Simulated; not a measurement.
# ZrCl (model structure) sheet: optical absorption

A sheet has no bulk dielectric constant, so the results for ZrCl (model structure) are given per area. The structure is a model built here, which may or may not match a known phase.

Method: DFT, PBE, plane-wave PAW, default files, scalar-relativistic, independent-particle optical response without local fields.

### 1. The structure

The cell holds 4 atoms: 2 Zr and 2 Cl. Cell: a = 3.265 Å, b = 3.265 Å, c = 35.786 Å, α = 90.0°, β = 90.0°, γ = 120.0°. All Br replaced by Cl in a single layer of ZrBr. Vacuum lies along c. The height across the vacuum is the one that the program set for its solve, not the one typed.

### 2. Relaxation

The structure was built or cut out here, so it is relaxed before any spectrum is computed.

This step: DFT, PBE, plane-wave PAW, default files, scalar-relativistic, relaxation.

The input, input.yaml:

```yaml
crystal:
  lattice:
    - [3.2646886, 0.0, 0.0]
    - [-1.63234431, 2.82730327, 0.0]
    - [0.0, 0.0, 22.34130055]
  atoms:
    - { symbol: Zr, position: [0.0, 0.0, 0.55217765] }
    - { symbol: Zr, position: [0.33333333, 0.66666667, 0.44782235] }
    - { symbol: Cl, position: [0.0, 0.0, 0.36587472] }
    - { symbol: Cl, position: [0.33333333, 0.66666667, 0.63412528] }
  periodic: [true, true, false]
kpoints:
  mp_grid: { grid: [9, 9, 1] }
scf:
  occupations: { method: fermi_dirac, width: 0.05 }
hamiltonian:
  xc: pbe
  pseudopotentials: { kind: paw }
output:
  forces: true
  stress: true
relax:
  f_tol: 0.02
  max_steps: 50
  cell: {}
```

Run with:

```
$ dft run input.yaml --threads 4 --pin off --max-ram 8192MiB --backend cpu --events-out ev --progress --plain --runs-dir out
```

Numbers of over 12 decimals in the logs are rounded to 6 here.

Log:

```text
Warning: crystal.periodic: the lattice vector that does not repeat stood 0.000° off the slab's normal, 22.341 Å along it as the deck builds it. The run solves the slab on a vector along the normal, 35.786 Å long, with every atom where it was (on the deck's vector they left 16.35 Å outside them, and the widest stretch free of ions among them is 2.33 Å). A fractional position that the run reports is one of the run's ce [...]
crystal.periodic: the lattice vector that does not repeat stood 0.000° off the slab's normal, 22.341 Å along it as the deck builds it. The run solves the slab on a vector along the normal, 35.786 Å long, with every atom where it was (on the deck's vector they left 16.35 Å outside them, and the widest stretch free of ions among them is 2.33 Å). A fractional position that the run reports is one of the run's cell, which [...]
Engine: dft, x86_64-unknown-linux-gnu
Pseudopotentials: kind: paw
Pseudopotential: Zr, paw, valence charge 12, recommended cutoff 420 eV (normal), Zr.paw
Pseudopotential: Cl, paw, valence charge 7, recommended cutoff 420 eV (normal), Cl.paw
Functional definition: PBE
  parameter kappa = 0.804
  parameter beta = 0.066725
  exchange = pbe_x(kappa = kappa, mu = beta*pi^2/3)
  correlation = pbe_c(beta = beta)
Crystal: 4 atoms, lattice volume = 330.315 Å³
Basis set: ecut = 420 eV, 6587 PW (Γ), exchange–correlation on 48×48×480 points (8 copies of the dense FFT grid, shifted against one another)
Bands: 23, of which v1, the nominal top of the filled ones, is band 19 counted from 1 (18 counted from 0)
Symmetry: 12 space group operations
Space group: P-3m1 (ITA 164), of the structure as read, at distance tolerance 6.9e-5 Å
k-points: 12 of 81
Non-local potential: Zr, projectors of the file, l = 0: 3, l = 1: 2, l = 2: 2, l = 3: 2
Non-local potential: Cl, projectors of the file, l = 0: 2, l = 1: 2, l = 2: 2
PAW form: soft (Blöchl's): semilocal exchange-correlation on the pseudo side does not see the compensation charge
PAW one-centre angular grid: Zr, 590 points (default); XC on 64 Gauss nodes
PAW one-centre angular grid: Cl, 110 points (default); XC on 64 Gauss nodes
Initial density: superposition of atomic densities (neutral atoms: chi_scale 0, normalization atom), corrected by the library's trained network
Initial wavefunctions: pseudopotential atomic-orbital guess
Functional: x = pbe(κ = 0.804, μ = 0.219515), c = pbe(β = 0.066725)
SCF iter   1: F=—  HF=-10531.437378 eV  |F-HF|=—  |Δ(HF+E_count)|=         —  Δρ=2.08e-3  dr2=3.27e-2  ethr=1.77e-3  ⟨swp⟩=10.7  Hψ=1946  notcnv=0
preconditioner: auto → LDOS  [metal: Δε(μ)=0.089 eV  Ē_g=8.004 eV  σ=0.050 eV  W_gap=0.40  n_scr=20 (ndim 8)  ℏωp=9.6 eV  f_vac=0.734  D(μ)=3.11/eV (n_scr^D=14)  β→1.0]
SCF iter   2: F=—  HF=-10531.445195 eV  |F-HF|=—  |Δ(HF+E_count)|=   7.82e-3  Δρ=1.38e-3  dr2=2.14e-2  ethr=8.59e-5  ⟨swp⟩=3.2  Hψ=715  notcnv=0
SCF iter   3: F=—  HF=-10531.441457 eV  |F-HF|=—  |Δ(HF+E_count)|=   3.74e-3  Δρ=5.15e-4  dr2=2.68e-3  ethr=5.64e-5  ⟨swp⟩=2.5  Hψ=476  notcnv=0
SCF iter   4: F=—  HF=-10531.441180 eV  |F-HF|=—  |Δ(HF+E_count)|=   2.77e-4  Δρ=1.54e-4  dr2=1.43e-4  ethr=7.06e-6  ⟨swp⟩=3.1  Hψ=503  notcnv=0
SCF iter   5: F=—  HF=-10531.441216 eV  |F-HF|=—  |Δ(HF+E_count)|=   3.62e-5  Δρ=5.06e-5  dr2=9.65e-6  ethr=3.77e-7  ⟨swp⟩=3.4  Hψ=611  notcnv=0
SCF iter   6: F=—  HF=-10531.441172 eV  |F-HF|=—  |Δ(HF+E_count)|=   4.34e-5  Δρ=1.43e-5  dr2=3.96e-7  ethr=2.54e-8  ⟨swp⟩=3.2  Hψ=603  notcnv=0
SCF iter   7: F=-10531.441174 eV  HF=-10531.441174 eV  |F-HF|=1.05e-7  |Δ(HF+E_count)|=   1.32e-6  Δρ=5.13e-6  dr2=8.63e-8  ethr=2.63e-10  ⟨swp⟩=7.8  Hψ=1483  notcnv=0
SCF 1 converged in 7 iterations: F = -10531.441174 eV  dr2 = 8.63e-8
  greatest PAW one-centre occupation: 0.996 electrons in one spin orbital (limit 2), on the Zr atom at site 1 (counted from 0), in its partial waves of l = 0
relax step   1: F+E_penalty+E_count = -10531.44117388 eV  Δ(F+E_penalty+E_count) = +0.000e0 eV  max|allowed force component| = 1.566e0 eV/Å  Δτ_max = 0.0000 Å  P = +6.050 N/m  Ω = 330.315 Å³  fix = [c, alpha, beta]  reactions: c +0.000 N/m  (7 SCF iters, dr2 threshold 1.00e-7 eV, accepted)
Crystal: 4 atoms, lattice volume = 339.873 Å³
Basis set: ecut = 420 eV, 6731 PW (Γ), exchange–correlation on 48×48×480 points (8 copies of the dense FFT grid, shifted against one another)
Initial density: handed on by an earlier stage of this run
Initial wavefunctions: those handed on with the density
iter 1 solved again at ethr=9.23e-4 eV; its pass at ethr=3.10e-3 eV (dr2=3.51e-1 eV) is discarded
SCF iter   1: F=—  HF=-10531.585355 eV  |F-HF|=—  |Δ(HF+E_count)|=         —  Δρ=7.18e-3  dr2=3.53e-1  ethr=9.23e-4  ⟨swp⟩=2.0  Hψ=2370  notcnv=0
preconditioner: auto → LDOS  [metal: Δε(μ)=0.111 eV  Ē_g=8.269 eV  σ=0.050 eV  W_gap=0.43  n_scr=20 (ndim 8)  ℏωp=9.4 eV  f_vac=0.728  D(μ)=2.69/eV (n_scr^D=12)  β→1.0]
SCF iter   2: F=—  HF=-10531.526838 eV  |F-HF|=—  |Δ(HF+E_count)|=   5.85e-2  Δρ=2.81e-3  dr2=4.43e-2  ethr=9.23e-4  ⟨swp⟩=3.6  Hψ=531  notcnv=0
SCF iter   3: F=—  HF=-10531.526319 eV  |F-HF|=—  |Δ(HF+E_count)|=   5.19e-4  Δρ=1.16e-3  dr2=8.25e-3  ethr=1.17e-4  ⟨swp⟩=3.1  Hψ=751  notcnv=0
SCF iter   4: F=—  HF=-10531.524852 eV  |F-HF|=—  |Δ(HF+E_count)|=   1.47e-3  Δρ=3.13e-4  dr2=7.68e-4  ethr=2.17e-5  ⟨swp⟩=3.2  Hψ=563  notcnv=0
SCF iter   5: F=—  HF=-10531.524875 eV  |F-HF|=—  |Δ(HF+E_count)|=   2.24e-5  Δρ=1.29e-4  dr2=1.22e-4  ethr=2.02e-6  ⟨swp⟩=2.6  Hψ=498  notcnv=0
SCF iter   6: F=—  HF=-10531.524817 eV  |F-HF|=—  |Δ(HF+E_count)|=   5.73e-5  Δρ=4.07e-5  dr2=3.39e-6  ethr=3.22e-7  ⟨swp⟩=3.2  Hψ=541  notcnv=0
SCF iter   7: F=-10531.524828 eV  HF=-10531.524827 eV  |F-HF|=9.36e-7  |Δ(HF+E_count)|=   9.92e-6  Δρ=1.09e-5  dr2=3.93e-7  ethr=1.05e-9  ⟨swp⟩=7.6  Hψ=1453  notcnv=0
SCF 2 converged in 7 iterations: F = -10531.524828 eV  dr2 = 3.93e-7
relax step   2: F+E_penalty+E_count = -10531.52482833 eV  Δ(F+E_penalty+E_count) = -8.365e-2 eV  max|allowed force component| = 1.359e0 eV/Å  Δτ_max = 0.1945 Å  P = +2.132 N/m  Ω = 339.873 Å³  energy of the carried Pulay correction = -2.266e-4 eV  fix = [c, alpha, beta]  reactions: c +0.000 N/m  (7 SCF iters, dr2 threshold 4.00e-7 eV, accepted)
Crystal: 4 atoms, lattice volume = 345.076 Å³
Basis set: ecut = 420 eV, 6815 PW (Γ), exchange–correlation on 48×48×480 points (8 copies of the dense FFT grid, shifted against one another)
iter 1 solved again at ethr=3.08e-4 eV; its pass at ethr=3.10e-3 eV (dr2=1.17e-1 eV) is discarded
SCF iter   1: F=—  HF=-10531.690293 eV  |F-HF|=—  |Δ(HF+E_count)|=         —  Δρ=4.17e-3  dr2=1.17e-1  ethr=3.08e-4  ⟨swp⟩=2.2  Hψ=2208  notcnv=0
preconditioner: auto → LDOS  [metal: Δε(μ)=0.047 eV  Ē_g=7.858 eV  σ=0.050 eV  W_gap=0.22  n_scr=20 (ndim 8)  ℏωp=9.4 eV  f_vac=0.731  D(μ)=3.02/eV (n_scr^D=14)  β→1.0]
SCF iter   2: F=—  HF=-10531.675731 eV  |F-HF|=—  |Δ(HF+E_count)|=   1.46e-2  Δρ=2.83e-3  dr2=7.40e-2  ethr=3.07e-4  ⟨swp⟩=3.9  Hψ=595  notcnv=0
SCF iter   3: F=—  HF=-10531.661854 eV  |F-HF|=—  |Δ(HF+E_count)|=   1.39e-2  Δρ=1.06e-3  dr2=8.99e-3  ethr=1.95e-4  ⟨swp⟩=2.9  Hψ=569  notcnv=0
SCF iter   4: F=—  HF=-10531.660542 eV  |F-HF|=—  |Δ(HF+E_count)|=   1.31e-3  Δρ=3.40e-4  dr2=6.06e-4  ethr=2.37e-5  ⟨swp⟩=3.0  Hψ=485  notcnv=0
SCF iter   5: F=—  HF=-10531.660549 eV  |F-HF|=—  |Δ(HF+E_count)|=   6.55e-6  Δρ=1.08e-4  dr2=4.94e-5  ethr=1.60e-6  ⟨swp⟩=3.6  Hψ=624  notcnv=0
SCF iter   6: F=—  HF=-10531.660457 eV  |F-HF|=—  |Δ(HF+E_count)|=   9.16e-5  Δρ=3.20e-5  dr2=2.42e-6  ethr=1.30e-7  ⟨swp⟩=3.5  Hψ=624  notcnv=0
SCF iter   7: F=-10531.660466 eV  HF=-10531.660465 eV  |F-HF|=5.31e-7  |Δ(HF+E_count)|=   8.15e-6  Δρ=7.89e-6  dr2=1.87e-7  ethr=1.05e-9  ⟨swp⟩=7.1  Hψ=1385  notcnv=0
SCF 3 converged in 7 iterations: F = -10531.660466 eV  dr2 = 1.87e-7
relax step   3: F+E_penalty+E_count = -10531.66046599 eV  Δ(F+E_penalty+E_count) = -1.356e-1 eV  max|allowed force component| = 1.819e-1 eV/Å  Δτ_max = 0.1041 Å  P = +0.436 N/m  Ω = 345.076 Å³  energy of the carried Pulay correction = -3.472e-4 eV  fix = [c, alpha, beta]  reactions: c +0.000 N/m  (7 SCF iters, dr2 threshold 4.00e-7 eV, accepted)
[...]
relax step   4: F+E_penalty+E_count = -10531.66522685 eV  Δ(F+E_penalty+E_count) = -4.761e-3 eV  max|allowed force component| = 1.739e-2 eV/Å  Δτ_max = 0.0296 Å  P = -0.181 N/m  Ω = 349.116 Å³  energy of the carried Pulay correction = -4.396e-4 eV  fix = [c, alpha, beta]  reactions: c -0.000 N/m  (5 SCF iters, dr2 threshold 4.00e-7 eV, accepted)
[...]
relax step   5: F+E_penalty+E_count = -10531.66552906 eV  Δ(F+E_penalty+E_count) = -3.022e-4 eV  max|allowed force component| = 1.351e-2 eV/Å  Δτ_max = 0.0070 Å  P = -0.010 N/m  Ω = 348.079 Å³  energy of the carried Pulay correction = -4.160e-4 eV  fix = [c, alpha, beta]  reactions: c -0.000 N/m  (6 SCF iters, dr2 threshold 3.19e-8 eV, accepted)
Initial wavefunctions: pseudopotential atomic-orbital guess (no wavefunctions were taken with the density)
iter 1 solved again at ethr=1.17e-7 eV; its pass at ethr=3.10e-3 eV (dr2=4.46e-5 eV) is discarded
SCF iter   1: F=—  HF=-10531.666021 eV  |F-HF|=—  |Δ(HF+E_count)|=         —  Δρ=3.16e-5  dr2=3.38e-7  ethr=1.17e-7  ⟨swp⟩=6.5  Hψ=3178  notcnv=0
preconditioner: auto → LDOS  [metal: Δε(μ)=0.020 eV  Ē_g=7.876 eV  σ=0.050 eV  W_gap=0.10  n_scr=20 (ndim 8)  ℏωp=9.3 eV  f_vac=0.731  D(μ)=3.17/eV (n_scr^D=14)  β→1.0]
SCF iter   2: F=—  HF=-10531.666010 eV  |F-HF|=—  |Δ(HF+E_count)|=   1.12e-5  Δρ=3.04e-6  dr2=2.65e-8  ethr=8.89e-10  ⟨swp⟩=4.0  Hψ=727  notcnv=0
SCF iter   3: F=—  HF=-10531.666010 eV  |F-HF|=—  |Δ(HF+E_count)|=   3.21e-8  Δρ=1.37e-6  dr2=1.43e-8  ethr=6.97e-11  ⟨swp⟩=3.1  Hψ=643  notcnv=0
SCF iter   4: F=—  HF=-10531.666010 eV  |F-HF|=—  |Δ(HF+E_count)|=   5.04e-8  Δρ=4.45e-7  dr2=6.39e-10  ethr=3.76e-11  ⟨swp⟩=2.8  Hψ=468  notcnv=0
SCF iter   5: F=—  HF=-10531.666010 eV  |F-HF|=—  |Δ(HF+E_count)|=  6.91e-10  Δρ=1.05e-7  dr2=5.84e-11  ethr=1.68e-12  ⟨swp⟩=3.4  Hψ=659  notcnv=0
SCF iter   6: F=-10531.666010 eV  HF=-10531.666010 eV  |F-HF|=6.62e-10  |Δ(HF+E_count)|=   1.04e-9  Δρ=5.45e-8  dr2=1.03e-11  ethr=1.00e-12  ⟨swp⟩=9.9  Hψ=1861  notcnv=0
SCF 6 converged in 6 iterations: F = -10531.666010 eV  dr2 = 1.03e-11
relax step   6: F+E_penalty+E_count = -10531.66600995 eV  Δ(F+E_penalty+E_count) = -4.809e-4 eV  max|allowed force component| = 1.330e-2 eV/Å  Δτ_max = 0.0000 Å  P = -0.006 N/m  Ω = 348.079 Å³  fix = [c, alpha, beta]  reactions: c -0.000 N/m  stress off target by 6.20e-3 N/m on what of the cell is left free  SCF on the basis re-selected at this cell (its energy is not comparable with the rows above)  (6 SCF iters)
basis re-selected at this cell: Δ(F+E_penalty+E_count) = -4.809e-4 eV, ΔP = +0.004 N/m vs the last step (what re-selecting the basis moved, of the pressure what is left beyond the Pulay correction that the steps carried, after the strain that the cell walked since its last selection, with what the two solves' SCF thresholds leave and, on support functions, any second-order correction that the steps lacked; it is no m [...]
SCF converged after 6 iterations
Free energy (F): -10531.666010 eV
Harris-Foulkes:  -10531.666010 eV  (|F-HF|=6.62e-10)
Internal energy: -10531.642721 eV  (E = F + TS)
E sigma→0 (E₀):  -10531.654365 eV
Entropy (-TS):   -0.023289 eV (-5.822 meV/atom)
Fermi energy:    -4.499384 eV
--- Per-component energies (eV) ---
  E_band       = -828.833586
  E_kinetic    = 988.000900
  E_local      = -88344.271211  (includes V_loc(G=0)·N_el)
  E_nonlocal   = 216.513327
  E_hartree    = 43545.599840
  E_xc         = -537.771011
  E_vxc        = -626.247501  (∫ρ·V_xc dr)
  E_paw        = -7226.286079  (= ΣΔE_a)
  E_vpaw       = -154.028843  (= ΣTr[D̂ρ^β])
  E_aug_tail   = 0.000228  (compensation charges beyond the density's cutoff)
  E_ewald      = 40826.571285
  E_smearing   = -0.023289  (= −TS)
  E_closure    = 0.000000  (closes the sum)
  Σ components = -10531.666010   (vs F -10531.666010, Δ=0.00e0)
--- Forces (eV/Å), atoms counted from 1 ---
  atom   1  Zr    -0.00000000     0.00000000    -0.01330219
  atom   2  Zr     0.00000000    -0.00000000     0.01330219
  atom   3  Cl     0.00000000    -0.00000000    -0.00001877
  atom   4  Cl    -0.00000000     0.00000000     0.00001877
  max |Σ_I F_I| component: 3.70e-17 eV/Å
--- 2D stress c σ (N/m, compression-positive) ---
       -0.006198      -0.000000      -0.000000
       -0.000000      -0.006198       0.000000
       -0.000000       0.000000      -0.000000
  P = ½ c Tr σ = -0.0062 N/m
--- Relaxed structure (5 steps of the walk, 5 accepted, 1 SCFs on fresh bases) ---
  F+E_penalty+E_count = -10531.66600995 eV   max|allowed force component| = 1.330e-2 eV/Å   (the final SCF, on the basis selected at the relaxed cell)
  cell:  # Å, volume = 348.0792 Å³
    - [3.351323, 5.926713853393542e-9, 0]
    - [-1.675662, 2.902331, 0]
    - [0, 0, 35.786133]
  atoms:
    - { symbol: Zr, position: [2.247011088767043e-17, -1.574771755534842e-17, 0.347309] }
    - { symbol: Zr, position: [0.333333, 0.666667, 0.276992] }
    - { symbol: Cl, position: [1.972280080351077e-17, -1.6483857072106216e-17, 0.226706] }
    - { symbol: Cl, position: [0.333333, 0.666667, 0.397594] }
```

Run time: 6.5 s. Hardware: 4 threads of AMD EPYC 9R14 (Zen 4), shared host; peak memory 0.72 GiB.

With the open boundary the program solves in a cell lengthened to 35.8 Å along the normal; volumes below are of that cell.

Step by step:

| step | energy less that of the first step (eV) | largest force component (eV/Å) | volume (Å³) |
| --- | --- | --- | --- |
| 1 | 0.0000 | 1.5665 | 330.32 |
| 2 | -0.0837 | 1.3587 | 339.87 |
| 3 | -0.2193 | 0.1819 | 345.08 |
| 4 | -0.2241 | 0.0174 | 349.12 |
| 5 | -0.2244 | 0.0135 | 348.08 |
| 6* | -0.2248 | 0.0133 | 348.08 |

Relaxation steps marked * repeat the geometry before them on a plane-wave basis chosen anew for their cell, so energy and pressure can jump there.

The run keeps the 12 symmetry operations that it works with, so distortions that break them were not tested.

| cell as run | before | after | change |
| --- | --- | --- | --- |
| a (Å) | 3.265 | 3.351 | +2.7 % |
| b (Å) | 3.265 | 3.351 | +2.7 % |

The atoms that moved most (Å, along periodic axes as changes of fractional coordinates times the final cell, across vacuum about the mean position):

| atom | dx | dy | dz | length |
| --- | --- | --- | --- | --- |
| Zr2 | 0.000 | 0.000 | -0.092 | 0.092 |
| Zr1 | 0.000 | 0.000 | 0.092 | 0.092 |
| Cl4 | 0.000 | 0.000 | 0.061 | 0.061 |
| Cl3 | 0.000 | 0.000 | -0.061 | 0.061 |

The relaxed structure:

```cif
data_structure
_symmetry_space_group_name_H-M 'P 1'
_symmetry_Int_Tables_number 1
_cell_length_a 3.3513
_cell_length_b 3.3513
_cell_length_c 35.7861
_cell_angle_alpha 90.000
_cell_angle_beta 90.000
_cell_angle_gamma 120.000
_cell_volume 348.08
loop_
_atom_site_label
_atom_site_type_symbol
_atom_site_fract_x
_atom_site_fract_y
_atom_site_fract_z
_atom_site_occupancy
Zr1 Zr 0.00000 0.00000 0.34731 1
Zr2 Zr 0.33333 0.66667 0.27699 1
Cl3 Cl 0.00000 0.00000 0.22671 1
Cl4 Cl 0.33333 0.66667 0.39759 1
```

The relaxation ends with a largest force component of 0.013 eV/Å.

(Continued in part 2 of 2.)

[Logs are printed without paths, hosts, clocks, repeated set-up lines and the standing remarks that a program may print on its own settings, such as how far it seeks lower states.]

[Hosts, paths, dates, database ids (printed as entryN), source tags and the programs' standing remarks are cut or masked in the printed files.]
